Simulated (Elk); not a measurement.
# AgBr: convergence and level of theory in optics

Settings are changed, step by step, from a base run on AgBr. The cell comes from an older database entry, whose edges can differ from later determinations, mostly by under a per cent.

Calculated with Elk 11.2.3 (patched build); DFT, PBEsol, all-electron APW+lo, Dirac cores, scalar-relativistic bands, independent-particle optical response without local fields.

The database entry behind the starting cell differs from later determinations by our own check (about 0.6 % short of the room-temperature cell), so it need not match the best structure at ambient conditions.

### Step 1. Starting point

The structure is cubic, space group Fm-3m (No. 225). Conventional cell: a = 5.740 Å, b = 5.740 Å, c = 5.740 Å, α = 90.00°, β = 90.00°, γ = 90.00°. Nearest to Ag lie 6 Br at 2.87 Å. Nearest to Br lie 6 Ag at 2.87 Å. Farther neighbours and most contacts between anions are not listed.

### Step 2. Ground state

First the ground state: is it a metal or has it a gap?

This step: DFT, PBEsol, all-electron APW+lo, Dirac cores, scalar-relativistic bands, ground state (Elk 11.2.3 (patched build)).

Contents of elk.in:

```
tasks
  0
  120

xctype
  22

nempty
  8

lorbcnd
  .true.

rgkmax
  7.0

swidth
  0.0018375

maxscl
  100

epsengy
  1e-05

sppath
  './'

avec
  0.0000000000 5.4237974366 5.4237974366
  5.4237974366 0.0000000000 5.4237974366
  5.4237974366 5.4237974366 0.0000000000

atoms
  2
  'Ag.in'
  1
  0.0000000000 0.0000000000 0.0000000000   0.000 0.000 0.000
  'Br.in'
  1
  0.5000000000 0.5000000000 0.5000000000   0.000 0.000 0.000

ngridk
  8 8 8

vkloff
  0.0500 0.1500 0.2500
```

On the command line:

```sh
$ OMP_NUM_THREADS=2 elk
```

Numbers of over 12 decimals in the logs are rounded to 6 here.

Log:

```text
┌─────────────────────────┐
│ Elk code version 11.2.3 │
└─────────────────────────┘

All units are atomic (Hartree, Bohr, etc.)

┌─────────────────────────────────────────────────┐
│ Ground-state run starting from atomic densities │
└─────────────────────────────────────────────────┘

Lattice vectors :
   0.000000000       5.423797437       5.423797437
   5.423797437       0.000000000       5.423797437
   5.423797437       5.423797437       0.000000000

Reciprocal lattice vectors :
 -0.5792238169      0.5792238169      0.5792238169
[...]
Charges :
 core                        :    46.00000000
 valence                     :    36.00000000
 interstitial                :    2.763866008
 muffin-tins (core leakage)
  species : 1 (Ag)
   atom 1                    :    45.78653114     ( -0.3322562101E-06)
  species : 2 (Br)
   atom 1                    :    33.44960285     (  0.2301292750E-04)
 total in muffin-tins        :    79.23613399
 total calculated charge     :    81.99984998
 total charge                :    82.00000000
 error                       :   0.1500249581E-03

┌──────────────────────────────┐
│ Self-consistent loop stopped │
└──────────────────────────────┘

Wrote STATE.OUT
[key lines of the parts left out:]
total energy                :     -7919.7356137549
```

It took 1.9 min on 2 threads of Arm Neoverse V2, shared host; peak memory 0.18 GiB.

This step gave:

```
total energy           : -7920 Ha
Fermi energy           : 3.512 eV
DOS at the Fermi level : 0.002814 states/eV/cell
gap on the k-mesh      : 0.5383 eV
direct gap on the mesh : 2.454 eV
```

There is a gap, 0.54 eV on this mesh (points off the mesh can give less), so no carriers' term is needed.

### Step 3. Independent particles

The spectrum is a sum over vertical transitions between filled and empty bands at the fixed density, so many empty bands are needed.

This step: DFT, PBEsol, all-electron APW+lo, Dirac cores, scalar-relativistic bands, independent-particle optical response without local fields (Elk 11.2.3 (patched build)).

elk.in, as its differences from that of step 2:

```diff
@@ -1,4 +1,6 @@
 tasks
-  0
-  120
+  121
+
+optcomp
+  1 1
 
@@ -17,9 +19,7 @@
 swidth
-  0.0018375
+  0.0110248
 
-maxscl
-  100
-
-epsengy
-  1e-05
+wplot
+  400 100 0
+  0.0 0.55124
```

On the command line:

```sh
$ OMP_NUM_THREADS=2 elk
```

Log:

```text
┌─────────────────────────────────┐
│ Elk code version 11.2.3 started │
└─────────────────────────────────┘

Info(readinput): the functional depends on the density's gradient
 muffin-tin radial points multiplied by    2.00000
 (not where nrmtscf is given)

┌────────────────────┐
│ Current task : 121 │
└────────────────────┘

Info(dielectric):
 dielectric tensor written to EPSILON_ij.OUT
 optical conductivity written to SIGMA_ij.OUT
 for components
  i = 1, j = 1

┌──────────────────┐
│ Elk code stopped │
└──────────────────┘
```

Wall time 1.4 s (2 threads); peak memory 0.04 GiB.

This step gave:

```
electronic dielectric constant ε∞, mean over x, y and z (by symmetry where fewer were run) : 6.536
```

Sum at mesh points, not converged in k; values under the direct gap are tails of Lorentzian lines. Table of Im ε, E ∥ x by photon energy; read off at these points:

| photon energy (eV) | Im ε, E ∥ x |
| --- | --- |
| 0.00 | 0 |
| 0.50 | 0.0741 |
| 1.00 | 0.165 |
| 1.50 | 0.305 |
| 2.00 | 0.608 |
| 2.50 | 1.54 |
| 3.00 | 3.10 |
| 3.50 | 4.95 |
| 4.00 | 8.09 |
| 4.39 | 9.66 |
| 4.50 | 9.50 |
| 5.00 | 6.21 |
| 5.50 | 5.17 |
| 6.00 | 4.55 |
| 6.50 | 4.15 |
| 7.00 | 3.96 |
| 7.50 | 4.46 |
| 7.91 | 4.73 |
| 8.00 | 4.72 |
| 8.50 | 3.96 |
| 9.00 | 3.84 |
| 9.50 | 3.65 |
| 10.00 | 3.59 |
| 10.50 | 3.27 |
| 11.00 | 2.83 |
| 11.50 | 2.29 |
| 12.00 | 2.10 |
| 12.50 | 1.52 |
| 13.00 | 1.21 |
| 13.50 | 1.08 |
| 14.00 | 1.09 |
| 14.50 | 1.05 |

The Im ε, E ∥ x has its highest peak at 4.39 eV. 

### Step 4. RPA with local fields

Local fields let the induced charge screen the field inside the cell, which as a rule lowers ε, most along directions where the density is uneven.

This step: DFT, PBEsol, all-electron APW+lo, Dirac cores, scalar-relativistic bands, RPA, optical limit (Elk 11.2.3 (patched build)).

elk.in, as its differences from that of step 3:

```diff
@@ -1,3 +1,9 @@
 tasks
-  121
+  320
+
+fxctype
+  1
+
+gmaxrf
+  2.5
```

On the command line:

```sh
$ OMP_NUM_THREADS=2 elk
```

Log:

```text
┌─────────────────────────────────┐
│ Elk code version 11.2.3 started │
└─────────────────────────────────┘

Info(readinput): the functional depends on the density's gradient
 muffin-tin radial points multiplied by    2.00000
 (not where nrmtscf is given)

┌────────────────────┐
│ Current task : 320 │
└────────────────────┘

Info(tddftlr):
 Dielectric tensor written to EPSILON_TDDFT_ij.OUT
 Inverse written to EPSINV_TDDFT_ij.OUT
 Macroscopic part written to EPSM_TDDFT_ij.OUT
 for components
  i = 1, j = 1

 Faraday angle parameters Δδ and Δβ written to FARADAY.OUT
 MOKE Kerr angle written to KERR_TDDFT.OUT
 Magnetic linear dichroism (MLD) spectrum written to MLD.OUT

 Note that the q-vector is zero and therefore the head of the
 tensor is a 3 × 3 matrix and the wings are 3 × ngrf matrices

┌──────────────────┐
│ Elk code stopped │
└──────────────────┘
```

The job ended after 3.7 min (2 threads; peak memory 0.13 GiB; 7.2 min of CPU time).

Numbers from this step:

- electronic dielectric constant ε∞, mean over x, y and z (by symmetry where fewer were run): 6.089

The runs together. The Im ε by photon energy; read off at these points:

| photon energy (eV) | base run | RPA with local fields |
| --- | --- | --- |
| 0.00 | 0 | - |
| 0.50 | 0.0741 | 0.0701 |
| 1.00 | 0.165 | 0.156 |
| 1.50 | 0.305 | 0.290 |
| 2.00 | 0.608 | 0.582 |
| 2.50 | 1.54 | 1.49 |
| 3.00 | 3.10 | 3.01 |
| 3.50 | 4.95 | 4.75 |
| 4.00 | 8.09 | 7.63 |
| 4.39 | 9.66 | 9.11 |
| 4.42 | 9.66 | 9.12 |
| 4.50 | 9.50 | 9.01 |
| 5.00 | 6.21 | 5.96 |
| 5.50 | 5.17 | 4.79 |
| 6.00 | 4.55 | 4.09 |
| 6.50 | 4.15 | 3.62 |
| 7.00 | 3.96 | 3.35 |
| 7.50 | 4.46 | 3.65 |
| 7.91 | 4.73 | 3.87 |
| 8.00 | 4.72 | 3.88 |
| 8.50 | 3.96 | 3.18 |
| 9.00 | 3.84 | 2.91 |
| 9.50 | 3.65 | 2.87 |
| 10.00 | 3.59 | 2.82 |
| 10.50 | 3.27 | 2.65 |
| 11.00 | 2.83 | 2.33 |
| 11.50 | 2.29 | 2.01 |
| 12.00 | 2.10 | 1.97 |
| 12.50 | 1.52 | 1.63 |
| 13.00 | 1.21 | 1.32 |
| 13.50 | 1.08 | 1.07 |
| 14.00 | 1.09 | 1.02 |
| 14.50 | 1.05 | 0.939 |

ε∞ goes from 6.54 to 6.09, at 2.9 times the base run's time with the bands' step included (this step alone took 3.7 min, against 1.4 s).

### Step 5. RPA-bootstrap kernel with scissors of 1 eV

The RPA-bootstrap kernel takes its long-range strength once from the RPA dielectric constant, with no iteration.

This step: DFT, PBEsol, all-electron APW+lo, Dirac cores, scalar-relativistic bands, linear-response TDDFT with the rbo kernel, optical limit (Elk 11.2.3 (patched build)).

elk.in, as its differences from that of step 4:

```diff
@@ -4,3 +4,3 @@
 fxctype
-  1
+  212
 
@@ -31,2 +31,5 @@
 
+scissor
+  0.036749
+
 sppath
```

On the command line:

```sh
$ OMP_NUM_THREADS=2 elk
```

Log:

```text
┌─────────────────────────────────┐
│ Elk code version 11.2.3 started │
└─────────────────────────────────┘

Info(readinput): the functional depends on the density's gradient
 muffin-tin radial points multiplied by    2.00000
 (not where nrmtscf is given)

┌────────────────────┐
│ Current task : 320 │
└────────────────────┘

Error(genvfxc): fxctype not defined : 212 0 0
```

The job ended after 3.7 min (2 threads; peak memory 0.08 GiB).

The run ended with an error.

The program's message: “Error(genvfxc): fxctype not defined : 212 0 0”

### Step 6. One more variant

In this try the input is made faulty on purpose, to show what that does.

This step: DFT, PBEsol, all-electron APW+lo, Dirac cores, scalar-relativistic bands, independent-particle optical response without local fields (Elk 11.2.3 (patched build)).

elk.in, as its differences from that of step 5:

```diff
@@ -1,9 +1,3 @@
 tasks
-  320
-
-fxctype
-  212
-
-gmaxrf
-  2.5
+  121
 
@@ -25,3 +19,3 @@
 swidth
-  0.0110248
+  0.0003675
 
@@ -30,5 +24,2 @@
   0.0 0.55124
-
-scissor
-  0.036749
```

On the command line:

```sh
$ OMP_NUM_THREADS=2 elk
```

Log:

```text
┌─────────────────────────────────┐
│ Elk code version 11.2.3 started │
└─────────────────────────────────┘

Info(readinput): the functional depends on the density's gradient
 muffin-tin radial points multiplied by    2.00000
 (not where nrmtscf is given)

Info(elk): several copies of Elk may be running in this path
(this could be intentional, or result from a previous crash,
 or arise from an incorrect MPI compilation)

┌────────────────────┐
│ Current task : 121 │
└────────────────────┘

Info(dielectric):
 dielectric tensor written to EPSILON_ij.OUT
 optical conductivity written to SIGMA_ij.OUT
 for components
  i = 1, j = 1

┌──────────────────┐
│ Elk code stopped │
└──────────────────┘
```

Run time: 1.4 s. Hardware: 2 threads; peak memory 0.04 GiB; 3.1 s of CPU time.

The run finished. A setting was moved off its sound value on purpose, so it serves as a test and not as the result.

The fault put into the input: a broadening far under the mesh's level spacing.

The cure is to go back to the base run's input.

ε∞ goes from 6.54 to 6.58, at about the same cost with the bands' step included (this step alone took 1.4 s, against 1.4 s). The lines are 0.01 eV wide here and 0.3 eV there, which moves peaks by itself.

The Im ε has structure finer than the step of the table below, so its rows give means over 0.5 eV, whole bins alone (the curve runs from 0 to 15.0 eV). Peaks (eV: height): sound run 4.39: 9.66; this run 3.64: 15.2, 3.98: 16.8, 4.12: 12.9, 4.46: 22.6, 4.58: 13.7, 4.69: 12.2, 4.80: 12.6.

The runs together. Im ε against photon energy; means over each step:

| photon energy (eV) | sound run | this run |
| --- | --- | --- |
| 0.5 | 0.0748 | 0.00263 |
| 1.0 | 0.167 | 0.00571 |
| 1.5 | 0.311 | 0.0107 |
| 2.0 | 0.635 | 0.0248 |
| 2.5 | 1.58 | 0.659 |
| 3.0 | 3.06 | 3.65 |
| 3.5 | 4.99 | 5.22 |
| 4.0 | 8.02 | 9.82 |
| 4.5 | 9.20 | 13.3 |
| 5.0 | 6.37 | 5.61 |
| 5.5 | 5.17 | 5.55 |
| 6.0 | 4.63 | 4.15 |
| 6.5 | 4.16 | 4.19 |
| 7.0 | 3.98 | 3.74 |
| 7.5 | 4.44 | 4.71 |
| 8.0 | 4.66 | 5.49 |
| 8.5 | 4.01 | 3.59 |
| 9.0 | 3.82 | 4.19 |
| 9.5 | 3.66 | 3.68 |
| 10.0 | 3.57 | 3.87 |
| 10.5 | 3.27 | 3.33 |
| 11.0 | 2.83 | 3.12 |
| 11.5 | 2.33 | 2.03 |
| 12.0 | 2.06 | 2.36 |
| 12.5 | 1.54 | 1.30 |
| 13.0 | 1.21 | 1.07 |
| 13.5 | 1.09 | 0.869 |
| 14.0 | 1.09 | 1.07 |
| 14.5 | 1.05 | 1.000 |

### Step 7. Summary of results

| Quantity | Value |
| --- | --- |
| electronic dielectric constant ε∞, mean over x, y and z (by symmetry where fewer were run) (independent particles) | 6.54 |

What this shows: ε∞ moves in “RPA with local fields” (-7 %). On the mesh the gap is 0.54 eV and the least direct gap 2.45 eV, so on this mesh the band edges lie at different points. In the base spectrum excitons and phonon-assisted transitions are missing, and so are local fields; PBEsol gaps are as a rule too small, which pulls the onset down and ε∞ up. In the base run the sum runs over mesh points 0.24 Å⁻¹ apart with no interpolation, so peaks are partly noise of the mesh and static values carry its error. The mesh is shifted off Γ, so gaps read from it can miss the band edges. Besides steps told in other documents, this task had 1 step that the program refused or didn't finish; those not told in a step above aren't shown.

[Machine, clock and banner lines and Python warnings are left out of the logs.]

[Logs are printed without paths, hosts, clocks, repeated set-up lines and the standing remarks that a program may print on its own settings, such as how far it seeks lower states.]

[Hosts, paths, dates, database ids (printed as entryN), source tags and the programs' standing remarks are cut or masked in the printed files.]
